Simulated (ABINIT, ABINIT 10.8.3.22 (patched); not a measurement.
**A GW run on RbCl (Pm-3m) in ABINIT, with inputs changed**

A base run on RbCl (Pm-3m), then changed inputs.

Method: LDA and many-body steps on it, plane waves, in ABINIT 10.8.3.22 (patched build).

Report form: the programs' logs are mostly left out.

**1. The structure**

It takes space group Pm-3m (No. 221, cubic). The conventional cell has a = 3.936 Å, b = 3.936 Å, c = 3.936 Å, α = 90.00°, β = 90.00°, γ = 90.00°. Nearest to Rb lie 8 Cl at 3.41 Å. Cl has 8 Rb at 3.41 Å nearest. Farther neighbours and most contacts between anions are not listed.

The cell and positions are those that the Materials Project relaxed with its own functionals (PBE, PBE+U or r2SCAN), kept fixed. This is not the form that RbCl usually takes at ambient conditions.

**2. Screening, 2×2×2 mesh, 54 bands, screening to 122.5 eV**

This step: ABINIT 10.8.3.22 (patched build); RPA screening on LDA, plane waves, norm-conserving pseudopotentials.

The RPA dielectric matrix is built and inverted for each q.

Input file run.abi:

```
acell 3*1.0 Angstrom
rprim 
  3.935970510000 0.000000000000 0.000000000000
  0.000000000000 3.935970510000 0.000000000000
  0.000000000000 0.000000000000 3.935970510000
ntypat 2
znucl 37 17
natom 2
typat 1 2
xred 
  0.000000000000 0.000000000000 0.000000000000
  0.500000000000 0.500000000000 0.500000000000
pp_dirpath "pseudos"
pseudos "Rb.upf, Cl.upf"
ecut 24
ngkpt 2 2 2
nshiftk 1
shiftk 0 0 0
kptopt 1
chksymbreak 0
istwfk *1
occopt 1
irdwfk 1
optdriver 3
nband 54
ecuteps 4.5
inclvkb 2
awtr 1
symchi 1
indata_prefix "in"
outdata_prefix "out"
tmpdata_prefix "tmp"
```

Started as:

```console
abinit run.abi > log
```

Wall time 4.7 s (1 MPI rank of Arm Neoverse V1, shared host); peak memory 0.11 GiB.

This step gave:

| Property | Result |
| --- | --- |
| ε∞ with local fields, on this mesh, along the program's q direction | 3.091 |
| the same without local fields | 3.582 |
| plasma frequency | 19.02 eV |
| plane waves in the screening matrix | 179 |

Local fields lower ε∞ by 14 %. On a Γ-centred mesh this coarse the value itself is usually too large, while a short band sum pulls it down.

**3. Base**

The self-energy is evaluated for the states that the input lists, and the levels follow from it, in one-shot runs by the linearised quasiparticle equation.

This step: G0W0 on LDA, plane waves, norm-conserving pseudopotentials.

run.abi, as its differences from that of step 2:

```diff
@@ -23,8 +23,17 @@
 irdwfk 1
-optdriver 3
+optdriver 4
 nband 54
+gwcalctyp 0
+ecutsigx 24
+symsigma 1
+nkptgw 2
+kptgw 
+  0.5000000000 0.5000000000 0.0000000000
+  0.0000000000 0.0000000000 0.0000000000
+bdgw 
+  6 10
+  6 11
 ecuteps 4.5
-inclvkb 2
-awtr 1
-symchi 1
+irdscr 1
+ppmodel 1
 indata_prefix "in"
```

Started as:

```console
abinit run.abi > log
```

It took 6.9 s on 1 MPI rank; peak memory 0.13 GiB.

Numbers from this step:

```yaml
g0w0_gap_on_the_points_computed: 7.276 eV
starting_gap_on_the_mesh: 4.523 eV
k_of_the_valence_top: 0.5, 0.5, 0
k_of_the_conduction_bottom: 0, 0, 0
z_at_the_valence_top: 0.801
z_at_the_conduction_bottom: 0.855
least_direct_g0w0_gap_on_the_computed_points: 7.368 eV
```

The gap on the mesh goes from 4.52 eV to 7.28 eV, a correction of +2.75 eV.

**4. Coulomb singularity**

run.abi, as its differences from that of step 3:

```diff
@@ -38,2 +38,3 @@
 ppmodel 1
+gw_icutcoul 7
 indata_prefix "in"
```

Started as:

```console
abinit run.abi > log
```

Elapsed: 6.7 s, on 1 MPI rank; peak memory 0.13 GiB.

This step gave:

| Property | Result |
| --- | --- |
| G0W0 gap on the points computed | 7.251 eV |
| starting gap on the mesh | 4.523 eV |
| k of the valence top | 0.5, 0.5, 0 |
| k of the conduction bottom | 0, 0, 0 |
| Z at the valence top | 0.802 |
| Z at the conduction bottom | 0.857 |
| least direct G0W0 gap on the computed points | 7.342 eV |

Against G0W0 in ABINIT (2×2×2 mesh, 54 bands, screening to 122.5 eV, Godby-Needs plasmon pole), the gap moves by −0.025 eV.

**5. Side by side**

Times are wall times on 1 MPI rank of Arm Neoverse V1, shared host, good to a factor of about two. A run's time includes the screening step that it read.

```
                run   mesh  bands  screening cutoff (eV)  DFT gap (eV)  gap on the mesh (eV)  direct (eV)  ε∞ used  time
               base  2×2×2     54                  122.5         4.523                 7.276        7.368     3.09  12 s
Coulomb singularity  2×2×2     54                  122.5         4.523                 7.251        7.342     3.09  11 s
```

**6. Outcome**

| Quantity | Value |
| --- | --- |
| base | 7.276 eV |
| Coulomb singularity | 7.251 eV |
| known limits | not at the basis limit; no spin-orbit coupling; coarse k mesh |

Coulomb singularity: −0.025 eV against base (keys changed: gw_icutcoul). Bands and cutoff are finite, so the gap is not at the basis limit. The miss can reach some tenths of an eV and take either sign; the mesh is an error of its own. In the G0W0 runs levels were corrected at 2 k points alone, so a gap called «on the mesh» is the least over those, and an edge elsewhere would be missed. The 2×2×2 mesh is coarse for this cell, which bears on the long-range parts of exchange and screening. The many-body steps are scalar-relativistic: spin-orbit coupling is not in them.

[Paths, hosts, dates, memory and timing lines, banners, echoed tables and standing remarks are left out of the program output.]

[Logs are printed without paths, hosts, clocks, repeated set-up lines and the standing remarks that a program may print on its own settings, such as how far it seeks lower states.]

[Runs of the session that timed out or met a known fault of the program may be left out.]

[Hosts, paths, dates, database ids (printed as entryN), source tags and the programs' standing remarks are cut or masked in the printed files.]

[G0W0 gaps are taken among the corrected bands and points alone; a level outside them can change the order at an edge.]

[Where the unnamed code stands beside ABINIT at settings called matched, ABINIT's density can come from a denser mesh and the files from another edition; pairs whose starting gaps differed by over 0.03 eV were left out, so agreement reads better than it is.]
